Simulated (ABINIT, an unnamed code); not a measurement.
# CsI (Pm-3m): G0W0 on several meshes in ABINIT, part 2 of 2

Wanted: mesh dependence and cost of G0W0 for CsI (Pm-3m).

ABINIT 10.8.3.22 (patched build); LDA and many-body steps on it, plane waves. Known limits of the many-body steps: not at the basis limit; no spin-orbit coupling; coarse k mesh.

So far. Step 4 (2×2×2): The gap on the mesh goes from 3.52 eV to 5.36 eV, a correction of +1.84 eV. Step 5 (Empty states on the mesh, 4×4×4 mesh, 77 bands): On this mesh the gap is 3.524 eV.

**6. Screening, 4×4×4 mesh, 71 bands, screening to 114.3 eV**

This step: RPA screening on LDA, plane waves, norm-conserving pseudopotentials.

run.abi

```
acell 3*1.0 Angstrom
rprim 
  4.566700000000 0.000000000000 0.000000000000
  0.000000000000 4.566700000000 0.000000000000
  0.000000000000 0.000000000000 4.566700000000
ntypat 2
znucl 55 53
natom 2
typat 1 2
xred 
  0.000000000000 0.000000000000 0.000000000000
  0.500000000000 0.500000000000 0.500000000000
pp_dirpath "pseudos"
pseudos "Cs.upf, I.upf"
ecut 31
ngkpt 4 4 4
nshiftk 1
shiftk 0 0 0
kptopt 1
chksymbreak 0
istwfk *1
occopt 1
irdwfk 1
optdriver 3
nband 71
ecuteps 4.2
inclvkb 2
awtr 1
symchi 1
indata_prefix "in"
outdata_prefix "out"
tmpdata_prefix "tmp"
```

Run with:

```sh
abinit run.abi > log
```

Numbers of over 12 decimals in the logs are rounded to 6 here.

The log of the run:

```text
.Version 10.8.3.22 of ABINIT. v10.8.2 released Aug 2026.

 Symmetries : space group Pm -3 m (#221); Bravais cP (primitive cubic)
[... echo of the input left out ...]
== DATASET  1 ==================================================================
-   mpi_nproc: 1, omp_nthreads: -1 (-1 if OMP is not activated)

--- !DatasetInfo
iteration_state: {dtset: 1, }
dimensions: {natom: 2, nkpt: 10, mband: 71, nsppol: 1, nspinor: 1, nspden: 1, mpw: 5400, }
cutoff_energies: {ecut:  31.0, pawecutdg:  -1.0, }
electrons: {nelect:   1.60000000E+01, charge:   0.00000000E+00, occopt:   1.00000000E+00, tsmear:   1.00000000E-02, }

 SCREENING: Calculation of the susceptibility and dielectric matrices

 Based on a program developped by R.W. Godby, V. Olevano, G. Onida, and L. Reining.
 Incorporated in ABINIT by V. Olevano, G.-M. Rignanese, and M. Torrent.
.Using double precision arithmetic ; gwpc =  8

[... cell and pseudopotentials left out ...]
--------------------------------------------------------------------------------

 ==== K-mesh for the wavefunctions ====
 Number of points in the irreducible wedge :    10
[... list of points left out ...]
 Together with 48 symmetry operations and time-reversal symmetry
 yields    64 points in the full Brillouin Zone.

 ==== Q-mesh for the screening function ====
 Number of points in the irreducible wedge :    10
[... list of points left out ...]
 Together with 48 symmetry operations and time-reversal symmetry
 yields    64 points in the full Brillouin Zone.

 setmesh: FFT mesh size selected  =    30x   30x   30
          total number of points  =        27000

 vcoul_init : cutoff-mode = AUXILIARY_FUNCTION
 q-points for optical limit:   1
     1)      0.000010    0.000020    0.000030

- screening: taking advantage of time-reversal symmetry
- Maximum band index for partially occupied states nbvw = 8
- Remaining bands to be divided among processors   nbcw = 63
- Number of bands treated by each node ~63

 Number of electrons calculated from density =   16.0000; Expected =   16.0000
 average of density, n =  0.024895
 r_s =    2.1245
 omega_plasma =   15.2200 [eV]

 calculating chi0 at frequencies [eV] :
  1    0.000000E+00    0.000000E+00
  2    0.000000E+00    1.521996E+01

--------------------------------------------------------------------------------
  q-point number  1        q = ( 0.000000, 0.000000, 0.000000) [r.l.u.]
--------------------------------------------------------------------------------
[... chi0 elements left out ...]
 For q-point:  0.000010 0.000020 0.000030
  dielectric constant =   3.2691
  dielectric constant without local fields =   3.9654

  Average fulfillment of the sum rule on Im[epsilon] for q-point    1 :     77.78  [%]
[... wings left out ...]
  q-point number  2        q = ( 0.250000, 0.000000, 0.000000) [r.l.u.]
--------------------------------------------------------------------------------
[... chi0 elements left out ...]
  Average fulfillment of the sum rule on Im[epsilon] for q-point    2 :     97.38  [%]

 [... 8 further q-points ...]
```

Numbers from this step:

- ε∞ with local fields, on this mesh, along the program's q direction: 3.269
- the same without local fields: 3.965
- plasma frequency: 15.22 eV
- plane waves in the screening matrix: 251

**7. 4×4×4**

This step: G0W0 on LDA, plane waves, norm-conserving pseudopotentials.

run.abi, as its differences from that of step 6:

```diff
@@ -23,8 +23,17 @@
 irdwfk 1
-optdriver 3
+optdriver 4
 nband 71
+gwcalctyp 0
+ecutsigx 31
+symsigma 1
+nkptgw 2
+kptgw 
+  0.5000000000 0.5000000000 0.0000000000
+  0.0000000000 0.0000000000 0.0000000000
+bdgw 
+  6 10
+  6 11
 ecuteps 4.2
-inclvkb 2
-awtr 1
-symchi 1
+irdscr 1
+ppmodel 1
 indata_prefix "in"
```

Run with:

```sh
abinit run.abi > log
```

The log of the run:

```text
.Version 10.8.3.22 of ABINIT. v10.8.2 released Aug 2026.

 Symmetries : space group Pm -3 m (#221); Bravais cP (primitive cubic)
[... echo of the input left out ...]
== DATASET  1 ==================================================================
-   mpi_nproc: 1, omp_nthreads: -1 (-1 if OMP is not activated)

--- !DatasetInfo
iteration_state: {dtset: 1, }
dimensions: {natom: 2, nkpt: 10, mband: 71, nsppol: 1, nspinor: 1, nspden: 1, mpw: 5400, }
cutoff_energies: {ecut:  31.0, pawecutdg:  -1.0, }
electrons: {nelect:   1.60000000E+01, charge:   0.00000000E+00, occopt:   1.00000000E+00, tsmear:   1.00000000E-02, }

 SIGMA: Calculation of the GW corrections

 Based on a program developped by R.W. Godby, V. Olevano, G. Onida, and L. Reining.
 Incorporated in ABINIT by V. Olevano, G.-M. Rignanese, and M. Torrent.
.Using double precision arithmetic ; gwpc =  8

[... cell and pseudopotentials left out ...]
--------------------------------------------------------------------------------

 ==== K-mesh for the wavefunctions ====
 Number of points in the irreducible wedge :    10
[... list of points left out ...]
 Together with 48 symmetry operations and time-reversal symmetry
 yields    64 points in the full Brillouin Zone.

 ==== Q-mesh for screening function ====
 Number of points in the irreducible wedge :    10
[... list of points left out ...]
 Together with 48 symmetry operations and time-reversal symmetry
 yields    64 points in the full Brillouin Zone.

 vcoul_init : cutoff-mode = AUXILIARY_FUNCTION
 q-points for optical limit:   1
     1)      0.000010    0.000020    0.000030
 setmesh: FFT mesh size selected  =    45x   45x   45
          total number of points  =        91125

 Number of electrons calculated from density =   16.0000; Expected =   16.0000
[...]
number of omega for Sigma on real axis              0
 max omega for Sigma on real axis  [eV]           0.00
 zcut for avoiding poles [eV]                     0.10

 EPSILON^-1 parameters (SCR file):
 dimension of the eps^-1 matrix on file            251
 dimension of the eps^-1 matrix used               251
 number of plane-waves for wavefunctions          5257
 number of bands                                    71
 number of q-points in IBZ                          10
 number of frequencies                               2
 number of real frequencies                          1
 number of imag frequencies                          1

 matrix elements of self-energy operator (all in [eV])

 Perturbative Calculation

--- !SelfEnergy_ee
iteration_state: {dtset: 1, }
kpoint     : [   0.500,    0.500,    0.000, ]
spin       : 1
KS_gap     :    4.002
QP_gap     :    5.977
Delta_QP_KS:    1.975
data: !SigmaeeData |
     Band     E0 <VxcDFT>   SigX SigC(E0)      Z dSigC/dE  Sig(E)    E-E0       E
        6   0.350 -10.650 -13.974   1.941   0.796  -0.256 -11.752  -1.102  -0.752
        7   0.350 -10.650 -13.974   1.941   0.796  -0.256 -11.752  -1.102  -0.752
        8   1.222 -11.078 -14.128   1.812   0.801  -0.248 -12.069  -0.991   0.231
[...]
--- !SelfEnergy_ee
iteration_state: {dtset: 1, }
kpoint     : [   0.000,    0.000,    0.000, ]
spin       : 1
KS_gap     :    3.612
QP_gap     :    5.609
Delta_QP_KS:    1.997
data: !SigmaeeData |
     Band     E0 <VxcDFT>   SigX SigC(E0)      Z dSigC/dE  Sig(E)    E-E0       E
[...]
10   5.209  -7.292  -3.220  -2.907   0.838  -0.193  -6.315   0.977   6.187
       11   5.209  -7.292  -3.220  -2.907   0.838  -0.193  -6.315   0.977   6.187

== END DATASET(S) ==============================================================
================================================================================

 -outvars: echo values of variables after computation  --------
           etotal      0.0000000000E+00
            nband          71
             nkpt          10
          spgroup         221
 [... the other variables as echoed above ...]

 Calculation completed.
```

Numbers from this step:

```
G0W0 gap on the points computed              : 5.509 eV
starting gap on the mesh                     : 3.524 eV
k of the valence top                         : 0.5, 0.5, 0
k of the conduction bottom                   : 0, 0, 0
Z at the valence top                         : 0.801
Z at the conduction bottom                   : 0.843
least direct G0W0 gap on the computed points : 5.609 eV
```

Against G0W0 in ABINIT (2×2×2 mesh, 71 bands, screening to 114.3 eV, Godby-Needs plasmon pole), the gap moves by +0.149 eV.

**8. The runs together**

```
  run   mesh  bands  screening cutoff (eV)  DFT gap (eV)  gap on the mesh (eV)  direct (eV)  ε∞ used
2×2×2  2×2×2     71                  114.3         3.524                 5.360        5.452     4.20
4×4×4  4×4×4     71                  114.3         3.524                 5.509        5.609     3.27
```

**9. Outcome**

| Quantity | Value |
| --- | --- |
| 2×2×2 | 5.360 eV |
| 4×4×4 | 5.509 eV |
| known limits | not at the basis limit; no spin-orbit coupling; coarse k mesh |

4×4×4: +0.149 eV against 2×2×2. Bands and cutoff are finite, so the gap is not at the basis limit. The miss can reach some tenths of an eV and take either sign; the mesh is an error of its own. In the G0W0 runs levels were corrected at 2 k points alone, so a gap called «on the mesh» is the least over those, and an edge elsewhere would be missed. The 2×2×2 mesh is coarse for this cell, which bears on the long-range parts of exchange and screening. The many-body steps are scalar-relativistic: spin-orbit coupling is not in them.

[Paths, hosts, dates, memory and timing lines, banners, echoed tables and standing remarks are left out of the program output.]

[Logs are printed without paths, hosts, clocks, repeated set-up lines and the standing remarks that a program may print on its own settings, such as how far it seeks lower states.]

[Runs of the session that timed out or met a known fault of the program may be left out.]

[Hosts, paths, dates, database ids (printed as entryN), source tags and the programs' standing remarks are cut or masked in the printed files.]

[G0W0 gaps are taken among the corrected bands and points alone; a level outside them can change the order at an edge.]

[Where the unnamed code stands beside ABINIT at settings called matched, ABINIT's density can come from a denser mesh and the files from another edition; pairs whose starting gaps differed by over 0.03 eV were left out, so agreement reads better than it is.]
